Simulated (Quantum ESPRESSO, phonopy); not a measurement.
# CdS: optical frequency at Gamma without the LO-TO term against V/V0, fitted and tested on a withheld row

System: CdS, 1 Cd and 1 S in the cell, space group F-43m. Cell as run: a = 4.141, b = 4.141, c = 4.141 Å, angles 60.0, 60.0, 60.0°, 2 atoms. From the study “CdS (F-43m): phonons against volume”.

Method: DFT PBE+D3(BJ), scalar-relativistic, plane waves, GBRV ultrasoft pseudopotentials (Quantum ESPRESSO 7.5). Settings shared by all rows: cutoff 40 Ry. The q-mesh is coarse, and the expansion can converge slowly with it. The printed pressures lie 0.19 GPa below −dE/dV of the same runs on average, in a series that spans 4.6 GPa: energy and stress disagree, as they do when the basis is incomplete, so the pressures are not converged.

Computed values, one withheld:

```csv
V/V0,optical frequency at Gamma without the LO-TO term (cm⁻¹)
0.97,245.82
0.985,239.14
1,232.80
1.015,226.59
1.03,220.64
1.05,?
```

Q: What optical frequency at Gamma without the LO-TO term should the row at V/V0 = 1.05 hold? Fit a suitable law to the other rows.

**Law.** A mode with a constant Grüneisen parameter γ obeys ln ω = const − γ ln V, a straight line in u = ln(V/1.015). In symbols, ln ω = c0 + c1 u, with optical frequency at Gamma without the LO-TO term in cm⁻¹.

**Fit.** Least squares on 5 rows: the means are -0.0151138 for u and 5.45028 for ln ω; the sums about the means are Sxx = 0.00225132 and Sxy = -0.00405272. So c1 = Sxy/Sxx = -1.8002 and c0 = 5.45028 − c1 × (-0.0151138) = 5.42307.

```csv
V/V0,u,ln ω,computed,fit,computed − fit
0.97,-0.045348,5.5046,245.82,245.846,-0.026
0.985,-0.030002,5.4770,239.14,239.147,-0.007
1,-0.014889,5.4502,232.80,232.729,0.071
1.015,0,5.4231,226.59,226.574,0.016
1.03,0.01467,5.3965,220.64,220.668,-0.028
```

The slope gives γ = −c1 = 1.8: the frequency falls as the cell expands.

**Prediction.** At V/V0 = 1.05, u = 0.033902, the fit gives ln ω = 5.3620, so the law predicts 213.159 cm⁻¹. The computed value is 212.75 cm⁻¹, 0.409 below the prediction (0.2 % of it). The row lies beyond the fitted rows, so this is an extrapolation.

So the prediction fails: the law follows the fitted rows but not this one.

Wall times in the study that this comes from, which may hold more runs than are used here (PBE+D3(BJ), CdS, cutoff 40 Ry), on shared hosts:

| program | run | atoms | k-mesh | supercell | hardware | runs | wall time |
| --- | --- | --- | --- | --- | --- | --- | --- |
| Quantum ESPRESSO's pw.x | SCF | 2 | 6×6×6 | – | 8 MPI ranks of Intel Xeon at 2.70GHz | 1 | 3.9 s |
| Quantum ESPRESSO's pw.x | cell relaxation | 2 | 8×8×8 | – | 8 MPI ranks of Intel Xeon at 2.70GHz | 1 | 16 s |
| Quantum ESPRESSO's pw.x | SCF | 2 | 8×8×8 | – | 8 MPI ranks of Intel Xeon at 2.70GHz | 6 | 4.4 to 7.1 s each |
| Quantum ESPRESSO's d3hess.x | Hessian of the dispersion term | 2 | 8×8×8 | – | 1 thread of Intel Xeon at 2.70GHz | 6 | 2.1 to 2.5 s each |
| Quantum ESPRESSO's ph.x | phonons by linear response | 2 | 8×8×8 | – | 8 MPI ranks of Intel Xeon at 2.70GHz | 6 | 43 to 56 s each |
| Quantum ESPRESSO's pw.x | SCF | 16 in the unit cell | 3×3×3 | 2×2×2 | 4 MPI ranks of Intel Xeon at 2.70GHz | 7 | 2.7 to 3.3 min each |

Each time is that of one step. Some steps read the files of earlier runs, which need not all be listed here.

[Logs are printed without paths, hosts, clocks, repeated set-up lines and the standing remarks that a program may print on its own settings, such as how far it seeks lower states.]

[Hosts, paths, dates, database ids (printed as entryN), source tags and the programs' standing remarks are cut or masked in the printed files.]

[A step with changed settings may run another functional than the one named; its input shows which.]
